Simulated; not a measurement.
## The substitutional impurity O_N in AlN (P6_3mc) at charge 0

Aim: the structure, spin and electronic states of O_N in AlN (P6_3mc) with charge 0. The model is a cell of 72 host atoms with 1 N taken out and 1 O put in.

Main program and level: unnamed code; plane-wave PAW DFT, r2SCAN; relaxation and single points of a defect supercell.

## Step 1: The starting structure

The cell holds 72 atoms: 36 Al, 35 N and 1 O. Its edges and angles: a = 9.320 Å, b = 9.320 Å, c = 9.956 Å, α = 90.0°, β = 90.0°, γ = 120.0°. It derives from AlN (space group P6_3mc). Nearest the centre at fractional (0.556, 0.444, 0.440): O35 at 0.00 Å, Al26 at 1.89 Å, Al58 at 1.89 Å, Al34 at 1.89 Å, Al33 at 1.90 Å, N28 at 3.07 Å, N32 at 3.07 Å, N60 at 3.07 Å.

As a file:

```xyz
72
Lattice="9.3196 0.0000 0.0000 -4.6598 8.0710 0.0000 0.0000 0.0000 9.9565" Properties=species:S:1:pos:R:3 pbc="T T T"
Al    1.5533    0.8968    2.4852
Al    0.0000    1.7936    4.9743
N     1.5533    0.8968    4.3848
N     0.0000    1.7936    1.8957
Al    1.5533    0.8968    7.4634
Al    0.0000    1.7936    9.9525
N     1.5533    0.8968    9.3631
N     0.0000    1.7936    6.8739
Al    0.0000    3.5871    2.4852
Al   -1.5533    4.4839    4.9743
N     0.0000    3.5871    4.3848
N    -1.5533    4.4839    1.8957
Al    0.0000    3.5871    7.4634
Al   -1.5533    4.4839    9.9525
N     0.0000    3.5871    9.3631
N    -1.5533    4.4839    6.8739
Al   -1.5533    6.2774    2.4852
Al   -3.1065    7.1742    4.9743
N    -1.5533    6.2774    4.3848
N    -3.1065    7.1742    1.8957
Al   -1.5533    6.2774    7.4634
Al   -3.1065    7.1742    9.9525
N    -1.5533    6.2774    9.3631
N    -3.1065    7.1742    6.8739
Al    4.6598    0.8968    2.4852
Al    3.1065    1.7936    4.9743
N     4.6598    0.8968    4.3848
N     3.1065    1.7936    1.8957
Al    4.6598    0.8968    7.4634
Al    3.1065    1.7936    9.9525
N     4.6598    0.8968    9.3631
N     3.1065    1.7936    6.8739
Al    3.1065    3.5871    2.4852
Al    1.5533    4.4839    4.9743
O     3.1065    3.5871    4.3848
N     1.5533    4.4839    1.8957
Al    3.1065    3.5871    7.4634
Al    1.5533    4.4839    9.9525
N     3.1065    3.5871    9.3631
N     1.5533    4.4839    6.8739
Al    1.5533    6.2774    2.4852
Al    0.0000    7.1742    4.9743
N     1.5533    6.2774    4.3848
N     0.0000    7.1742    1.8957
Al    1.5533    6.2774    7.4634
Al    0.0000    7.1742    9.9525
N     1.5533    6.2774    9.3631
N     0.0000    7.1742    6.8739
Al    7.7663    0.8968    2.4852
Al    6.2130    1.7936    4.9743
N     7.7663    0.8968    4.3848
N     6.2130    1.7936    1.8957
Al    7.7663    0.8968    7.4634
Al    6.2130    1.7936    9.9525
N     7.7663    0.8968    9.3631
N     6.2130    1.7936    6.8739
Al    6.2130    3.5871    2.4852
Al    4.6598    4.4839    4.9743
N     6.2130    3.5871    4.3848
N     4.6598    4.4839    1.8957
Al    6.2130    3.5871    7.4634
Al    4.6598    4.4839    9.9525
N     6.2130    3.5871    9.3631
N     4.6598    4.4839    6.8739
Al    4.6598    6.2774    2.4852
Al    3.1065    7.1742    4.9743
N     4.6598    6.2774    4.3848
N     3.1065    7.1742    1.8957
Al    4.6598    6.2774    7.4634
Al    3.1065    7.1742    9.9525
N     4.6598    6.2774    9.3631
N     3.1065    7.1742    6.8739
```

Known beforehand: the electronic dielectric constant, (4.49, 4.49, 4.72), and the static one, (8.15, 8.15, 9.65), computed on the host (DFPT, PBEsol, on the r2SCAN cell), and a cell off the functional's own equilibrium shifts the ionic part.

The cell's shortest repeat is 9.3 Å.

The run is spin-polarised, with the moment locked to 1 μB.

## Step 2: Relaxing the atoms, r2SCAN

Random displacements of about 0.05 Å break the site symmetry at the start, so that the relaxation can reach a distorted minimum if there is one. Forces are taken at one point at (¼, ¼, ¼). The electron count is odd, so at least one spin is unpaired; this run locks the moment at 1 μB.

File q0_M1.relax/input.yaml:

```yaml
crystal:
  lattice:
    - [9.31956554, 9.0e-08, 0.0]
    - [-4.65978284, 8.07098046, 0.0]
    - [0.0, 0.0, 9.95647772]
  atoms:
    - { symbol: Al, position: [0.22222222, 0.11111111, 0.24960167] }
    - { symbol: Al, position: [0.11111111, 0.22222222, 0.49960167] }
    - { symbol: "N", position: [0.22222222, 0.11111111, 0.44039833] }
    - { symbol: "N", position: [0.11111111, 0.22222222, 0.19039833] }
    - { symbol: Al, position: [0.22222222, 0.11111111, 0.74960167] }
    - { symbol: Al, position: [0.11111111, 0.22222222, 0.99960167] }
    - { symbol: "N", position: [0.22222222, 0.11111111, 0.94039833] }
    - { symbol: "N", position: [0.11111111, 0.22222222, 0.69039833] }
    - { symbol: Al, position: [0.22222222, 0.44444444, 0.24960167] }
    - { symbol: Al, position: [0.11111111, 0.55555556, 0.49960167] }
    - { symbol: "N", position: [0.22222222, 0.44444444, 0.44039833] }
    - { symbol: "N", position: [0.11111111, 0.55555556, 0.19039833] }
    - { symbol: Al, position: [0.22222222, 0.44444444, 0.74960167] }
    - { symbol: Al, position: [0.11111111, 0.55555556, 0.99960167] }
    - { symbol: "N", position: [0.22222222, 0.44444444, 0.94039833] }
    - { symbol: "N", position: [0.11111111, 0.55555556, 0.69039833] }
    - { symbol: Al, position: [0.22222222, 0.77777778, 0.24960167] }
    - { symbol: Al, position: [0.11111111, 0.88888889, 0.49960167] }
    - { symbol: "N", position: [0.22222222, 0.77777778, 0.44039833] }
    - { symbol: "N", position: [0.11111111, 0.88888889, 0.19039833] }
    - { symbol: Al, position: [0.22222222, 0.77777778, 0.74960167] }
    - { symbol: Al, position: [0.11111111, 0.88888889, 0.99960167] }
    - { symbol: "N", position: [0.22222222, 0.77777778, 0.94039833] }
    - { symbol: "N", position: [0.11111111, 0.88888889, 0.69039833] }
    - { symbol: Al, position: [0.55555556, 0.11111111, 0.24960167] }
    - { symbol: Al, position: [0.44444444, 0.22222222, 0.49960167] }
    - { symbol: "N", position: [0.55555556, 0.11111111, 0.44039833] }
    - { symbol: "N", position: [0.44444444, 0.22222222, 0.19039833] }
    - { symbol: Al, position: [0.55555556, 0.11111111, 0.74960167] }
    - { symbol: Al, position: [0.44444444, 0.22222222, 0.99960167] }
    - { symbol: "N", position: [0.55555556, 0.11111111, 0.94039833] }
    - { symbol: "N", position: [0.44444444, 0.22222222, 0.69039833] }
    - { symbol: Al, position: [0.55555556, 0.44444444, 0.24960167] }
    - { symbol: Al, position: [0.44444444, 0.55555556, 0.49960167] }
    - { symbol: O, position: [0.55555556, 0.44444444, 0.44039833] }
    - { symbol: "N", position: [0.44444444, 0.55555556, 0.19039833] }
    - { symbol: Al, position: [0.55555556, 0.44444444, 0.74960167] }
    - { symbol: Al, position: [0.44444444, 0.55555556, 0.99960167] }
    - { symbol: "N", position: [0.55555556, 0.44444444, 0.94039833] }
    - { symbol: "N", position: [0.44444444, 0.55555556, 0.69039833] }
    - { symbol: Al, position: [0.55555556, 0.77777778, 0.24960167] }
    - { symbol: Al, position: [0.44444444, 0.88888889, 0.49960167] }
    - { symbol: "N", position: [0.55555556, 0.77777778, 0.44039833] }
    - { symbol: "N", position: [0.44444444, 0.88888889, 0.19039833] }
    - { symbol: Al, position: [0.55555556, 0.77777778, 0.74960167] }
    - { symbol: Al, position: [0.44444444, 0.88888889, 0.99960167] }
    - { symbol: "N", position: [0.55555556, 0.77777778, 0.94039833] }
    - { symbol: "N", position: [0.44444444, 0.88888889, 0.69039833] }
    - { symbol: Al, position: [0.88888889, 0.11111111, 0.24960167] }
    - { symbol: Al, position: [0.77777778, 0.22222222, 0.49960167] }
    - { symbol: "N", position: [0.88888889, 0.11111111, 0.44039833] }
    - { symbol: "N", position: [0.77777778, 0.22222222, 0.19039833] }
    - { symbol: Al, position: [0.88888889, 0.11111111, 0.74960167] }
    - { symbol: Al, position: [0.77777778, 0.22222222, 0.99960167] }
    - { symbol: "N", position: [0.88888889, 0.11111111, 0.94039833] }
    - { symbol: "N", position: [0.77777778, 0.22222222, 0.69039833] }
    - { symbol: Al, position: [0.88888889, 0.44444444, 0.24960167] }
    - { symbol: Al, position: [0.77777778, 0.55555556, 0.49960167] }
    - { symbol: "N", position: [0.88888889, 0.44444444, 0.44039833] }
    - { symbol: "N", position: [0.77777778, 0.55555556, 0.19039833] }
    - { symbol: Al, position: [0.88888889, 0.44444444, 0.74960167] }
    - { symbol: Al, position: [0.77777778, 0.55555556, 0.99960167] }
    - { symbol: "N", position: [0.88888889, 0.44444444, 0.94039833] }
    - { symbol: "N", position: [0.77777778, 0.55555556, 0.69039833] }
    - { symbol: Al, position: [0.88888889, 0.77777778, 0.24960167] }
    - { symbol: Al, position: [0.77777778, 0.88888889, 0.49960167] }
    - { symbol: "N", position: [0.88888889, 0.77777778, 0.44039833] }
    - { symbol: "N", position: [0.77777778, 0.88888889, 0.19039833] }
    - { symbol: Al, position: [0.88888889, 0.77777778, 0.74960167] }
    - { symbol: Al, position: [0.77777778, 0.88888889, 0.99960167] }
    - { symbol: "N", position: [0.88888889, 0.77777778, 0.94039833] }
    - { symbol: "N", position: [0.77777778, 0.88888889, 0.69039833] }
  host:
    repeats: [3, 3, 2]
    atoms:
      - { symbol: Al, position: [0.66666667, 0.33333333, 0.49920333] }
      - { symbol: Al, position: [0.33333333, 0.66666667, 0.99920333] }
      - { symbol: "N", position: [0.66666667, 0.33333333, 0.88079667] }
      - { symbol: "N", position: [0.33333333, 0.66666667, 0.38079667] }
basis:
  ecutwfc: 500
  xc_grid: 2
hamiltonian:
  xc: r2scan
  pseudopotentials: { kind: paw, paw: { folder: soft_1 } }
kpoints:
  mp_grid: { grid: [1, 1, 1], shift: [0.25, 0.25, 0.25] }
magnetization:
  spin_polarized: true
  initial_magnetization: 1
  spin_locking: { lock_magnetization: hard }
scf:
  occupations: { method: fixed }
  max_iter: 100
output:
  forces: true
  charged_corrections:
    epsilon: [4.49, 4.49, 4.72]
    static_epsilon: [8.15, 8.15, 9.65]
    defect_position: [0.555556, 0.444444, 0.440398]
relax:
  f_tol: 0.02
  max_steps: 80
  random_displacement: { amplitude: 0.05, seed: 2518 }
checkpoint:
  write: "../q0_M1.relax.run"
  compress: false
  write_wavefunctions: true
  write_every: 100000
```

Started as:

```bash
$ dft run input.yaml --threads 4 --pin off --max-ram 7536MiB --backend cpu --events-out ev --progress --plain --runs-dir out
```

Numbers of over 12 decimals in the logs are rounded to 6 here.

Log:

```text
[... repeated set-up lines and file paths are left out, and long positions are rounded to six places ...]
Warning: This run holds its total moment fixed (magnetization.spin_locking.lock_magnetization: hard) and mixes its density by anderson or broyden (scf.mixing.algorithm, typed or taken by auto). [...]
Engine: dft, x86_64-unknown-linux-gnu
Pseudopotentials: kind: paw
Pseudopotential: Al, paw, valence charge 3, recommended cutoff 500 eV (meta_gga), soft_1/Al.paw
Pseudopotential: N, paw, valence charge 5, recommended cutoff 500 eV (meta_gga), soft_1/N.paw
Pseudopotential: O, paw, valence charge 6, recommended cutoff 500 eV (meta_gga), soft_1/O.paw
Functional definition: r2SCAN
  parameter k0 = 0.174
  parameter k1 = 0.065
  parameter a1 = 4.9479
  exchange = r2scan_x(k0 = k0, k1 = k1, a1 = a1)
  correlation = r2scan_c
Crystal: 72 atoms, lattice volume = 748.907 Å³
Basis set: ecut = 500 eV, 18913 PW (Γ), exchange–correlation on 144×144×150 points (8 copies of the dense FFT grid, shifted against one another)
Bands: 217, of which v1, the nominal top of the filled ones, is band 145 counted from 1 (144 counted from 0)
Symmetry: 1 space group operations
k-points: 1
Non-local potential: Al, projectors of the file, l = 0: 2, l = 1: 2, l = 2: 1
Non-local potential: N, projectors of the file, l = 0: 2, l = 1: 2, l = 2: 1
Non-local potential: O, projectors of the file, l = 0: 2, l = 1: 2, l = 2: 1
PAW form: soft (Blöchl's): semilocal exchange-correlation on the pseudo side does not see the compensation charge
PAW frozen core: Al, regenerated for the run's functional (the file was generated under x = pbe(κ = 0.804, μ = 0.219515), c = pbe(β = 0.066725))
PAW frozen core: N, regenerated for the run's functional (the file was generated under x = pbe(κ = 0.804, μ = 0.219515), c = pbe(β = 0.066725))
PAW frozen core: O, regenerated for the run's functional (the file was generated under x = pbe(κ = 0.804, μ = 0.219515), c = pbe(β = 0.066725))
PAW one-centre angular grid: Al, 302 points (default); XC on 160 Gauss nodes
PAW one-centre angular grid: N, 302 points (default); XC on 160 Gauss nodes
PAW one-centre angular grid: O, 302 points (default); XC on 160 Gauss nodes
Initial density: superposition of atomic densities (chi_scale 0.1, normalization cell, long waves kept (reshape's long-wave potential 0.16 eV rms))
Starting moments: Σ|m| = 1 μB on 72 of 72 sites
Initial wavefunctions: pseudopotential atomic-orbital guess
Functional: x = r2scan, c = r2scan; τ floored in thin density (d = 2e-4 eV/Å³)
SCF iter   1: F=—  HF=-33643.901638 eV  |F-HF|=—  |Δ(HF+E_count)|=         —  Δρ=6.80e-2 (↑6.80e-2 ↓6.80e-2)  dr2=1.77e2  dr2_τ=4.91e0  dr2_m=3.10e-3  M=1.000 μB ∫|m|=1.001 μB  β_m=1.20  ethr=3.10e-3  ⟨swp⟩=5.0  Hψ=1488  notcnv=0  defer=134
preconditioner: auto → Resta (q_TF=auto, 2.328 Å⁻¹)  ε∞=3.3  [insulator: Δε(μ)=0.688 eV  Ē_g=15.243 eV  n_scr=156 (ndim 8)  ℏωp=23.0 eV  f_vac=0.000  ε∞_Penn≈3.3]
spin=Collinear: Resta preconditioning applied to the charge; magnetization (m = ρ↑ − ρ↓) channel mixes plain (no charge-response kernel on spin).
SCF iter   2: F=—  HF=-33608.466032 eV  |F-HF|=—  |Δ(HF+E_count)|=    3.54e1  Δρ=3.47e-2 (↑3.47e-2 ↓3.47e-2)  dr2=4.66e1  dr2_τ=3.94e-1  dr2_m=6.38e-3  M=1.000 μB ∫|m|=1.063 μB  β_m=1.20  ethr=3.10e-3  ⟨swp⟩=3.0  Hψ=766  notcnv=0  defer=132  κ⁻¹=1.0e0(r=1)
SCF iter   3: F=—  HF=-33603.803704 eV  |F-HF|=—  |Δ(HF+E_count)|=    4.66e0  Δρ=1.78e-2 (↑1.78e-2 ↓1.76e-2)  dr2=5.87e0  dr2_τ=6.19e-2  dr2_m=2.95e-3  M=1.000 μB ∫|m|=1.124 μB  β_m=1.20  ethr=3.10e-3  ⟨swp⟩=3.0  Hψ=686  notcnv=0  defer=136  κ⁻¹=5.8e-2(r=2)
SCF iter   4: F=—  HF=-33604.405846 eV  |F-HF|=—  |Δ(HF+E_count)|=   6.02e-1  Δρ=1.19e-2 (↑1.19e-2 ↓1.19e-2)  dr2=2.19e0  dr2_τ=3.05e-2  dr2_m=1.09e-3  M=1.000 μB ∫|m|=1.106 μB  β_m=1.20  ethr=2.03e-3  ⟨swp⟩=2.0  Hψ=456  notcnv=0  defer=140  κ⁻¹=6.1e-3(r=3)
SCF iter   5: F=—  HF=-33604.565572 eV  |F-HF|=—  |Δ(HF+E_count)|=   1.60e-1  Δρ=2.03e-3 (↑1.75e-3 ↓2.03e-3)  dr2=1.20e-1  dr2_τ=1.28e-3  dr2_m=7.86e-4  M=1.000 μB ∫|m|=1.098 μB  β_m=1.20  ethr=7.59e-4  ⟨swp⟩=3.0  Hψ=567  notcnv=0  defer=139  κ⁻¹=1.8e-4(r=4)
SCF iter   6: F=—  HF=-33604.568380 eV  |F-HF|=—  |Δ(HF+E_count)|=   2.81e-3  Δρ=8.73e-4 (↑8.26e-4 ↓8.73e-4)  dr2=1.16e-2  dr2_τ=2.18e-4  dr2_m=1.25e-3  M=1.000 μB ∫|m|=1.091 μB  β_m=1.20  ethr=4.14e-5  ⟨swp⟩=4.0  Hψ=602  notcnv=0  defer=141  κ⁻¹=8.0e-5(r=5)
SCF iter   7: F=—  HF=-33604.577654 eV  |F-HF|=—  |Δ(HF+E_count)|=   9.27e-3  Δρ=7.02e-4 (↑7.02e-4 ↓5.55e-4)  dr2=1.23e-2  dr2_τ=1.02e-4  dr2_m=4.17e-4  M=1.000 μB ∫|m|=1.086 μB  β_m=1.20  ethr=4.03e-6  ⟨swp⟩=3.5  Hψ=676  notcnv=0  defer=141  κ⁻¹=4.3e-5(r=6)
SCF iter   8: F=—  HF=-33604.577909 eV  |F-HF|=—  |Δ(HF+E_count)|=   2.55e-4  Δρ=5.49e-4 (↑5.49e-4 ↓4.76e-4)  dr2=7.65e-3  dr2_τ=6.74e-5  dr2_m=1.25e-4  M=1.000 μB ∫|m|=1.087 μB  β_m=1.20  ethr=4.03e-6  ⟨swp⟩=3.0  Hψ=526  notcnv=0  defer=141  κ⁻¹=5.5e-6(r=7)
SCF iter   9: F=—  HF=-33604.577260 eV  |F-HF|=—  |Δ(HF+E_count)|=   6.50e-4  Δρ=2.48e-4 (↑2.48e-4 ↓2.26e-4)  dr2=9.41e-4  dr2_τ=1.46e-5  dr2_m=3.68e-5  M=1.000 μB ∫|m|=1.087 μB  β_m=1.20  ethr=2.65e-6  ⟨swp⟩=3.0  Hψ=732  notcnv=0  defer=141  κ⁻¹=1.2e-6(r=8)
[...]
relax step   4: F+E_penalty+E_count = -33607.19076042 eV  Δ(F+E_penalty+E_count) = -1.490e-1 eV  max|allowed force component| = 1.935e-1 eV/Å  Δτ_max = 0.0455 Å  (7 SCF iters, dr2 threshold 4.08e-5 eV, accepted)
relax step   5: F+E_penalty+E_count = -33607.20521267 eV  Δ(F+E_penalty+E_count) = -1.445e-2 eV  max|allowed force component| = 8.723e-2 eV/Å  Δτ_max = 0.0129 Å  (7 SCF iters, dr2 threshold 5.20e-6 eV, accepted)
relax step   6: F+E_penalty+E_count = -33607.20841080 eV  Δ(F+E_penalty+E_count) = -3.198e-3 eV  max|allowed force component| = 1.055e-1 eV/Å  Δτ_max = 0.0212 Å  (8 SCF iters, dr2 threshold 1.06e-6 eV, accepted)
relax step   7: F+E_penalty+E_count = -33607.21013060 eV  Δ(F+E_penalty+E_count) = -1.720e-3 eV  max|allowed force component| = 2.901e-2 eV/Å  Δτ_max = 0.0074 Å  (7 SCF iters, dr2 threshold 2.26e-6 eV, accepted)
[...]
relax step   8: F+E_penalty+E_count = -33607.21037289 eV  Δ(F+E_penalty+E_count) = -2.423e-4 eV  max|allowed force component| = 1.476e-2 eV/Å  Δτ_max = 0.0022 Å  (7 SCF iters, accepted)
NSCF: frozen V_eff on 1 k-points
the band table was solved once a step of the walk had ended and its energy, with any forces and stress, was formed, with the checks that follow a solve (2412 applications of the Hamiltonian). They found nothing against the state; [...]
iter 1 solved again at ethr=8.64e-12 eV; its pass at ethr=3.10e-3 eV (dr2=2.50e-8 eV) is discarded
SCF iter   1: F=—  HF=-33607.210373 eV  |F-HF|=—  |Δ(HF+E_count)|=         —  Δρ=1.14e-6 (↑1.14e-6 ↓1.14e-6)  dr2=2.49e-8  dr2_τ=2.53e-10  dr2_m=1.86e-10  M=1.000 μB ∫|m|=1.096 μB  β_m=1.20  ethr=8.64e-12  ⟨swp⟩=1.0  Hψ=1208  notcnv=0
SCF iter   2: F=-33607.210373 eV  HF=-33607.210373 eV  |F-HF|=6.03e-9  |Δ(HF+E_count)|=   4.79e-9  Δρ=8.23e-7 (↑8.19e-7 ↓8.23e-7)  dr2=1.32e-8  dr2_τ=1.18e-10  dr2_m=6.50e-12  M=1.000 μB ∫|m|=1.096 μB  ethr=8.62e-12  ⟨swp⟩=2.5  Hψ=732  notcnv=0
SCF 9 converged in 2 iterations: F = -33607.210373 eV  dr2 = 1.32e-8
NSCF: frozen V_eff on 1 k-points
the band table was solved once a step of the walk had ended and its energy, with any forces and stress, was formed, with the checks that follow a solve (1567 applications of the Hamiltonian). They found nothing against the state; [...]
SCF converged after 2 iterations
Stability not checked: this state was not tested for a lower state beside it, because the mixer in use, unlike msr1, does not test its closes by its own steps (another_mixer; see scf.mixing.algorithm and scf.lower_state_search)
Magnetization: 1.0000 μB (145.0000 up, 144.0000 down)
Absolute magnetization: 1.1024 μB (∫|ρ↑−ρ↓|, with the PAW one-centre terms)
Spin contamination: 0.0036 ħ² per cell (⟨S²⟩ above its minimum at these occupations)
Per-site moments (μB) at R_I (Å): [(0.000194935, 0.773355), (0.00320705, 0.780037), (0.045303, 0.767145), [... 69 left out ...]
Free energy (F): -33607.210373 eV
Harris-Foulkes:  -33607.210373 eV  (|F-HF|=6.03e-9)
Internal energy: -33607.210373 eV  (E = F + TS)
E sigma→0 (E₀):  -33607.210373 eV
Fermi energy:    10.895714 (↑ 10.895714, ↓ 6.678676) eV
--- Per-component energies (eV) ---
  E_band       = 396.688249
  E_kinetic    = 5721.647196
  E_local      = -7765.455199  (includes V_loc(G=0)·N_el)
  E_nonlocal   = 1587.133925
  E_hartree    = 2899.668863
  E_xc         = -3479.883360
  E_vxc        = -4265.106723  (∫ρ·V_xc dr)
  E_paw        = -21813.964642  (= ΣΔE_a)
  E_vpaw       = -909.406388  (= ΣTr[D̂ρ^β])
  E_aug_tail   = 0.000747  (compensation charges beyond the density's cutoff)
  E_vtau       = 228.536853  (kinetic-family band-sum trace: ∫τ·v_τ [+ j·A + Jᵃ·Aᵃ] dr)
  E_ewald      = -10753.127303
  E_core_change = -3.230601  (= ΣΔE_core)
  E_smearing   = -0.000000  (= −TS)
  E_closure    = 0.000000  (closes the sum)
  Σ components = -33607.210373   (vs F -33607.210373, Δ=0.00e0)
--- Forces (eV/Å), atoms counted from 1 ---
  atom   1  Al    -0.00011455     0.00043436     0.00173728
  atom   2  Al     0.00452048     0.00409579    -0.00105619
  [... 23 atoms left out ...]
  atom  26  Al    -0.00204046     0.00265267    -0.00274709
  [... 1 atom left out ...]
  atom  28  N      0.00075857     0.00182208    -0.00151371
  [... 3 atoms left out ...]
  atom  32  N     -0.00030493     0.00318125    -0.00180501
  atom  33  Al     0.00446955     0.00267932    -0.00970154
  atom  34  Al     0.00570325    -0.00556221    -0.00479452
  atom  35  O     -0.00558256     0.00047820     0.01504158
  [... 4 atoms left out ...]
  atom  40  N     -0.00060462    -0.00037384     0.00002627
  [... 17 atoms left out ...]
  atom  58  Al     0.00281581     0.00111713     0.00176428
  [... 1 atom left out ...]
  atom  60  N     -0.00399812    -0.00303042    -0.00060811
  [... 3 atoms left out ...]
  atom  64  N     -0.00310496    -0.00140715    -0.00167382
  [... 8 atoms left out ...]
  max |Σ_I F_I| component: 2.06e-2 eV/Å
--- Band table (eV) ---
  k-point 0 ↑: bands = ["-13.0750", "-8.7188", "-8.4179", "-8.3892", [... 209 left out ...] "17.7694", "17.7966", "17.8491", "18.2974"]
  k-point 0 ↓: bands = ["-12.9116", "-8.7097", "-8.4075", "-8.3757", [... 209 left out ...] "17.7808", "17.8215", "17.8862", "18.3981"]
--- Relaxed structure (8 steps of the walk, 8 accepted, 0 SCFs on fresh bases) ---
  F+E_penalty+E_count = -33607.21037289 eV   max|allowed force component| = 1.476e-2 eV/Å
  atoms:
    - { symbol: Al, position: [0.221094, 0.109623, 0.247553] }
    - { symbol: Al, position: [0.118264, 0.225361, 0.500533] }
    [... 23 atoms left out ...]
    - { symbol: Al, position: [0.434694, 0.227405, 0.505319] }
    [... 1 atom left out ...]
    - { symbol: N, position: [0.444834, 0.222414, 0.189755] }
    [... 3 atoms left out ...]
    - { symbol: N, position: [0.443801, 0.217855, 0.695762] }
    - { symbol: Al, position: [0.559529, 0.445978, 0.237450] }
    - { symbol: Al, position: [0.434576, 0.539567, 0.505477] }
    - { symbol: O, position: [0.577505, 0.455280, 0.423644] }
    [... 4 atoms left out ...]
    - { symbol: N, position: [0.444175, 0.558126, 0.695961] }
    [... 17 atoms left out ...]
    - { symbol: Al, position: [0.787268, 0.560007, 0.498300] }
    [... 1 atom left out ...]
    - { symbol: N, position: [0.781498, 0.556879, 0.187266] }
    [... 3 atoms left out ...]
    - { symbol: N, position: [0.774071, 0.553081, 0.687205] }
    [... 8 atoms left out ...]
```

The job ended after 4.8 min (4 threads of Intel Xeon Platinum 8259CL at 2.50GHz (Skylake/Cascade Lake), shared host; peak memory 2.7 GiB; 18 min of CPU time).

[end of part 1 of 2]

[Logs are printed without paths, hosts, clocks, repeated set-up lines and the standing remarks that a program may print on its own settings, such as how far it seeks lower states.]

[Hosts, paths, dates, database ids (printed as entryN), source tags and the programs' standing remarks are cut or masked in the printed files.]

[A defect's name tells the site on which it was built; relaxed atoms can leave that site.]

[For some hosts the program warned that the k-mesh of the response run may be too coarse for force constants and the static dielectric constant; such warnings are not shown here.]
